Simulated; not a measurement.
**What do other settings change for CsCa2Ta3O10 (P4/mmm) (64 atoms)?**

The cell holds 64 atoms: 4 Cs, 8 Ca, 12 Ta and 40 O. Cell: a = 7.732 Å, b = 7.732 Å, c = 15.254 Å, α = 90.0°, β = 90.0°, γ = 90.0°. It derives from CsCa2Ta3O10 (P4/mmm), repeated 2×2×1. CsCa2Ta3O10, space group P4/mmm, structure from the Crystallography Open Database, 2 x 2 x 1 conventional cells; every coordinate displaced by a Gaussian of 0.04 Å.

Geometry: as in the input.

Reference run: Kohn-Sham DFT, PBE, PAW (set soft_2), plane waves, cutoff 420 eV, Γ point, fixed occupations.

* r.m.s. force component: 1.351 eV/Å
* pressure: 12.11 GPa
* gap (highest filled to lowest empty level): 2.153 eV
* SCF cycles: 10
* time: 2.5 min on 4 threads of Arm Neoverse V2, shared host

Variants, in no order:
A. support functions low
B. k-mesh 2×2×2
C. functional RPBE
D. own harder PAW set (930 eV)
E. cutoff 250 eV

Q: Order the variants from the smallest to the largest r.m.s. change of the forces.

A, D, C, E, B.

```tsv
variant	Δ force, r.m.s. (meV/Å)	share of r.m.s. force (%)
A. support functions low	1.19	0.0883
D. own harder PAW set (930 eV)	5.49	0.407
C. functional RPBE	33.0	2.44
E. cutoff 250 eV	103	7.65
B. k-mesh 2×2×2	326	24.1
```

[Logs are printed without paths, hosts, clocks, repeated set-up lines and the standing remarks that a program may print on its own settings, such as how far it seeks lower states.]

[Hosts, paths, dates, database ids (printed as entryN), source tags and the programs' standing remarks are cut or masked in the printed files.]
